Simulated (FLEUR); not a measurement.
## Fixed-spin-moment curve of V3Au with FLEUR

Aim: the energy of V3Au as a function of its total spin moment.

Main program and level: FLEUR MaX-R8.1; PBEsol; all-electron FLAPW, Dirac cores, scalar-relativistic bands.

Report form: the programs' logs are mostly left out.

**1. The starting structure**

It takes space group Pm-3m (No. 221, cubic). The conventional cell has a = 3.964 Å, b = 3.964 Å, c = 3.964 Å, α = 90.00°, β = 90.00°, γ = 90.00°. V has 4 Au at 2.80 Å and 8 V at 2.80 Å nearest. Nearest to Au lie 12 V at 2.80 Å. Farther neighbours are not listed.

**2. Unconstrained state**

The free run tells which range of moments is worth scanning.

inpgen writes inp.xml from crystal.txt; cutoffs, mixing, functional, smearing and local orbitals are then set in the file. The k list default-1 (kpts.xml, not shown) is a Γ-centred 8×8×8 mesh; where the ranks do not divide the number of points, some are split in two of half the weight.

Input file inp.xml:

```
<?xml version="1.0" encoding="UTF-8" standalone="no"?>
<fleurInput fleurInputVersion="0.39">
   <comment>
      V3Au
   </comment>
   <calculationSetup>
      <cutoffs Kmax="3.6" Gmax="10.8" GmaxXC="10.8" numbands="0"/>
      <scfLoop itmax="90" minDistance="0.00002" maxIterBroyd="15" imix="Anderson" alpha="0.05" precondParam="0.0" spinf="2.0" sdNocoIR="T"/>
      <coreElectrons ctail="T" frcor="F" kcrel="0" coretail_lmax="0"/>
      <xcFunctional name="PBEs" relativisticCorrections="F"/>
      <magnetism jspins="2"/>
      <soc l_soc="F" theta="0.0" phi="0.0" spav="F"/>
      <expertModes spex="0" secvar="F"/>
      <geometryOptimization l_f="F" forcealpha="1.0" forcemix="BFGS" epsdisp="0.00001" epsforce="0.00001"/>
      <ldaU l_linMix="F" mixParam="0.05" spinf="1.0"/>
   </calculationSetup>
   <cell>
      <bzIntegration valenceElectrons="56.0" mode="hist" fermiSmearingEnergy="0.00110248">
         <kPointListSelection listName="default-1"/>
         <xi:include xmlns:xi="http://www.w3.org/2001/XInclude" href="kpts.xml"> </xi:include>
      </bzIntegration>
      <xi:include xmlns:xi="http://www.w3.org/2001/XInclude" href="sym.xml"> </xi:include>
      <bulkLattice scale="1.0">
         <bravaisMatrix>
            <row-1>    7.4908743579143993     0.0000000000000000     0.0000000000000000</row-1>
            <row-2>    0.0000000000000000     7.4908743579143993     0.0000000000000000</row-2>
            <row-3>    0.0000000000000000     0.0000000000000000     7.4908743579143993</row-3>
         </bravaisMatrix>
      </bulkLattice>
   </cell>
   <atomSpecies>
      <species name="Vanadium (1.501" element="V" atomicNumber="23">
         <mtSphere radius="2.58" gridPoints="853" logIncrement="0.014"/>
         <atomicCutoffs lmax="10" lnonsphr="8"/>
         <electronConfig flipSpins="F">
            <coreConfig>(1s1/2) (2s1/2) (2p1/2) (2p3/2)</coreConfig>
            <valenceConfig>(3s1/2) (3p1/2) (3p3/2) (4s1/2) (3d3/2) (3d5/2)</valenceConfig>
            <stateOccupation state="(3d3/2)" spinUp="0.6" spinDown="0.6"/>
            <stateOccupation state="(3d5/2)" spinUp="1.6505" spinDown="0.1495"/>
         </electronConfig>
         <energyParameters s="4" p="4" d="3" f="4"/>
         <lo type="SCLO" l="0" n="3" eDeriv="0"/>
         <lo type="SCLO" l="1" n="3" eDeriv="0"/>
      </species>
      <species name="Gold (Au)" element="Au" atomicNumber="79">
         <mtSphere radius="2.58" gridPoints="853" logIncrement="0.016"/>
         <atomicCutoffs lmax="10" lnonsphr="8"/>
         <electronConfig flipSpins="F">
            <coreConfig>(1s1/2) (2s1/2) (2p1/2) (2p3/2) (3s1/2) (3p1/2) (3p3/2) (4s1/2) (3d3/2) (3d5/2) (4p1/2) (4p3/2) (5s1/2) (4d3/2) (4d5/2) (4f5/2) (4f7/2)</coreConfig>
            <valenceConfig>(5p1/2) (5p3/2) (6s1/2) (5d3/2) (5d5/2)</valenceConfig>
            <stateOccupation state="(6s1/2)" spinUp="0.500000" spinDown="0.500000"/>
         </electronConfig>
         <energyParameters s="6" p="6" d="5" f="5"/>
         <lo type="SCLO" l="1" n="5" eDeriv="0"/>
      </species>
   </atomSpecies>
   <atomGroups>
      <atomGroup species="Vanadium (1.501">
         <relPos label="                   1">.0000000000 1.000/2.000 1.000/2.000</relPos>
         <relPos label="                   2">1.000/2.000 .0000000000 1.000/2.000</relPos>
         <relPos label="                   3">1.000/2.000 1.000/2.000 .0000000000</relPos>
         <force calculate="T" relaxXYZ="TTT"/>
      </atomGroup>
      <atomGroup species="Gold (Au)">
         <relPos label="                   4">.0000000000 .0000000000 .0000000000</relPos>
         <force calculate="T" relaxXYZ="TTT"/>
      </atomGroup>
   </atomGroups>
   <output dos="F" band="F" slice="F">
      <bandDOS minEnergy="-.5*Htr" maxEnergy="0.5*Htr" sigma="0.015" storeEVData="T"/>
      <plotting iplot="0" polar="F">
         <plot TwoD="T" vec1="  1.0  0.0  0.0" vec2="  0.0  1.0  0.0" vec3="  0.0  0.0  1.0" zero="  0.0  0.0  0.0" file="plot"/>
      </plotting>
      <moessbauerParams electricFieldGradient="F" isomerShift="F" coreHyperfine="F" valenceHyperfine="F"/>
   </output>
</fleurInput>
```

Input file crystal.txt:

```
V3Au
&input film=F cartesian=F /
3.96400000000  0.00000000000  0.00000000000
0.00000000000  3.96400000000  0.00000000000
0.00000000000  0.00000000000  3.96400000000
1.8897261246
1.0 1.0 1.0

4
23 0.00000000000  0.50000000000  0.50000000000 : 1.501
23 0.50000000000  0.00000000000  0.50000000000 : 1.501
23 0.50000000000  0.50000000000  0.00000000000 : 1.501
79 0.00000000000  0.00000000000  0.00000000000

&kpt div1=8 div2=8 div3=8 gamma=T /
```

Launch:

```bash
$ OMP_NUM_THREADS=1 inpgen -f crystal.txt > inpgen.log  # inp.xml is then edited as shown
$ OMP_NUM_THREADS=1 mpirun -n 4 fleur_MPI > fleur.log
```

Wall time 45 s (4 MPI ranks of Intel Xeon 6975P-C (Granite Rapids), shared host); peak memory 0.29 GiB.

Spin moment in the muffin-tin sphere by atom:

```csv
atom,spin moment in the muffin-tin sphere (μB)
V1,0.437
V2,0.437
V3,0.437
Au4,0.026
```

Numbers from this step:

```yaml
free_energy: -595592.6027 eV
program_s_band_gap_on_this_mesh_in_a_metal_only_a_level_spacing: 0.002097 eV
magnetization: 1.434 μB
final_state: ferromagnetic
```

After 37 cycles the largest moment stands at 0.437 μB.

**3. No spin polarisation**

inp.xml: that of step 2 with these lines changed.

```diff
@@ -10,3 +10,3 @@
       <xcFunctional name="PBEs" relativisticCorrections="F"/>
-      <magnetism jspins="2"/>
+      <magnetism jspins="1"/>
       <soc l_soc="F" theta="0.0" phi="0.0" spav="F"/>
@@ -31,3 +31,3 @@
    <atomSpecies>
-      <species name="Vanadium (1.501" element="V" atomicNumber="23">
+      <species name="Vanadium (V)" element="V" atomicNumber="23">
          <mtSphere radius="2.58" gridPoints="853" logIncrement="0.014"/>
@@ -37,4 +37,4 @@
             <valenceConfig>(3s1/2) (3p1/2) (3p3/2) (4s1/2) (3d3/2) (3d5/2)</valenceConfig>
-            <stateOccupation state="(3d3/2)" spinUp="0.6" spinDown="0.6"/>
-            <stateOccupation state="(3d5/2)" spinUp="1.6505" spinDown="0.1495"/>
+            <stateOccupation state="(3d3/2)" spinUp="0.600000" spinDown="0.600000"/>
+            <stateOccupation state="(3d5/2)" spinUp="0.900000" spinDown="0.900000"/>
          </electronConfig>
@@ -57,3 +57,3 @@
    <atomGroups>
-      <atomGroup species="Vanadium (1.501">
+      <atomGroup species="Vanadium (V)">
          <relPos label="                   1">.0000000000 1.000/2.000 1.000/2.000</relPos>
```

Input file crystal.txt:

```
V3Au
&input film=F cartesian=F /
3.96400000000  0.00000000000  0.00000000000
0.00000000000  3.96400000000  0.00000000000
0.00000000000  0.00000000000  3.96400000000
1.8897261246
1.0 1.0 1.0

4
23 0.00000000000  0.50000000000  0.50000000000
23 0.50000000000  0.00000000000  0.50000000000
23 0.50000000000  0.50000000000  0.00000000000
79 0.00000000000  0.00000000000  0.00000000000

&kpt div1=8 div2=8 div3=8 gamma=T /
```

Elapsed: 15 s, on 4 MPI ranks; peak memory 0.21 GiB; 58 s of CPU time.

Numbers from this step:

| Quantity | Value |
| --- | --- |
| free energy | -595592.5855 eV |
| program's band gap on this mesh (in a metal only a level spacing) | 0.004349 eV |
| final state | non-magnetic (no spin polarisation) |

Its energy lies +17.2 meV a cell from the free run's.

**4. Moment fixed at 1.617 μB**

Two Fermi energies hold the total moment; the run starts from the free run's density.

inp.xml: that of step 3 with these lines changed.

```diff
@@ -10,3 +10,3 @@
       <xcFunctional name="PBEs" relativisticCorrections="F"/>
-      <magnetism jspins="1"/>
+      <magnetism jspins="2" fixed_moment="1.617"/>
       <soc l_soc="F" theta="0.0" phi="0.0" spav="F"/>
@@ -31,3 +31,3 @@
    <atomSpecies>
-      <species name="Vanadium (V)" element="V" atomicNumber="23">
+      <species name="Vanadium (1.501" element="V" atomicNumber="23">
          <mtSphere radius="2.58" gridPoints="853" logIncrement="0.014"/>
@@ -37,4 +37,4 @@
             <valenceConfig>(3s1/2) (3p1/2) (3p3/2) (4s1/2) (3d3/2) (3d5/2)</valenceConfig>
-            <stateOccupation state="(3d3/2)" spinUp="0.600000" spinDown="0.600000"/>
-            <stateOccupation state="(3d5/2)" spinUp="0.900000" spinDown="0.900000"/>
+            <stateOccupation state="(3d3/2)" spinUp="0.6" spinDown="0.6"/>
+            <stateOccupation state="(3d5/2)" spinUp="1.6505" spinDown="0.1495"/>
          </electronConfig>
@@ -57,3 +57,3 @@
    <atomGroups>
-      <atomGroup species="Vanadium (V)">
+      <atomGroup species="Vanadium (1.501">
          <relPos label="                   1">.0000000000 1.000/2.000 1.000/2.000</relPos>
```

Launch:

```bash
$ OMP_NUM_THREADS=1 mpirun -n 4 fleur_MPI > fleur.log
```

Run time: 19 s. Hardware: 4 MPI ranks; peak memory 0.29 GiB; 76 s of CPU time.

Read from the output:

| Item | Value |
| --- | --- |
| magnetization | 1.617 μB |

Its energy lies +0.9 meV a cell from the free run's.

**5. Moment fixed at 1.213 μB**

inp.xml: that of step 4 with these lines changed.

```diff
@@ -10,3 +10,3 @@
       <xcFunctional name="PBEs" relativisticCorrections="F"/>
-      <magnetism jspins="2" fixed_moment="1.617"/>
+      <magnetism jspins="2" fixed_moment="1.213"/>
       <soc l_soc="F" theta="0.0" phi="0.0" spav="F"/>
```

Run time: 19 s. Hardware: 4 MPI ranks; peak memory 0.29 GiB; 76 s of CPU time.

Numbers from this step:

```
magnetization : 1.213 μB
```

Its energy lies +1.0 meV a cell from the free run's.

**6. Moment fixed at 2.021 μB**

inp.xml: that of step 5 with these lines changed.

```diff
@@ -10,3 +10,3 @@
       <xcFunctional name="PBEs" relativisticCorrections="F"/>
-      <magnetism jspins="2" fixed_moment="1.213"/>
+      <magnetism jspins="2" fixed_moment="2.021"/>
       <soc l_soc="F" theta="0.0" phi="0.0" spav="F"/>
```

Wall time 23 s (4 MPI ranks); peak memory 0.29 GiB.

Read from the output:

| Item | Value |
| --- | --- |
| magnetization | 2.021 μB |

Its energy lies +18.6 meV a cell from the free run's.

**7. A faulty input**

A slip in the input shows what the program catches and what it lets pass.

inp.xml: that of step 2 with these lines changed.

```diff
@@ -7,5 +7,5 @@
       <cutoffs Kmax="3.6" Gmax="10.8" GmaxXC="10.8" numbands="0"/>
-      <scfLoop itmax="90" minDistance="0.00002" maxIterBroyd="15" imix="Anderson" alpha="0.05" precondParam="0.0" spinf="2.0" sdNocoIR="T"/>
+      <scfLoop itmax="75" minDistance="0.00002" maxIterBroyd="15" imix="Anderson" alpha="0.05" precondParam="0.0" spinf="2.0" sdNocoIR="T"/>
       <coreElectrons ctail="T" frcor="F" kcrel="0" coretail_lmax="0"/>
-      <xcFunctional name="PBEs" relativisticCorrections="F"/>
+      <xcFunctional name="pbe96" relativisticCorrections="F"/>
       <magnetism jspins="2"/>
```

crystal.txt is that of step 2.

Launch:

```bash
$ OMP_NUM_THREADS=1 inpgen -f crystal.txt > inpgen.log  # inp.xml is then edited as shown
$ OMP_NUM_THREADS=1 mpirun -n 4 fleur_MPI > fleur.log
```

The job ended after 2.7 s (4 MPI ranks; peak memory 0.12 GiB).

The program refused the input before any cycle.

The program's message: “XML document cannot be validated against Schema.”

The fault in the input: an unknown functional.

The functional must be one that the program lists.

**8. The curve**

The other moments were run in the same way.

Energy over the lowest against total spin moment:

```csv
total spin moment (μB a cell),energy over the lowest (meV a cell)
0.00,17.2
0.40,14.6
0.81,7.99
1.21,1.02
1.43,0
1.62,0.864
2.02,18.6
2.43,55.1
2.83,96.1
3.23,139
```

Moment, largest sphere moment against total spin moment:

```csv
total spin moment (μB a cell),"moment, largest sphere moment (μB)"
0.00,0
0.40,0.124
0.81,0.248
1.21,0.370
1.43,0.437
1.62,0.491
2.02,0.606
2.43,0.725
2.83,0.845
3.23,0.965
```

**9. Outcome**

| Quantity | Value |
| --- | --- |
| moment of the free run | 1.43 μB a cell |
| moment of the lowest point | 1.43 μB a cell |
| energy of the spinless run | 17.2 meV a cell over the lowest |

**Reading.** The lowest point lies 17.2 meV a cell under the spinless run, in free energy at a smearing of 0.03 eV. The point at zero is the spinless run. Opposed orders, which also have no total moment, were not run.

[Logs and program files are shortened in this print: banners, set-up blocks, solver, clock and traceback lines can be left out without a mark of their own.]

[Logs are printed without paths, hosts, clocks, repeated set-up lines and the standing remarks that a program may print on its own settings, such as how far it seeks lower states.]

[Hosts, paths, dates, database ids (printed as entryN), source tags and the programs' standing remarks are cut or masked in the printed files.]

[Where a cell is said to come from a database of computed structures, the database is the Materials Project.]
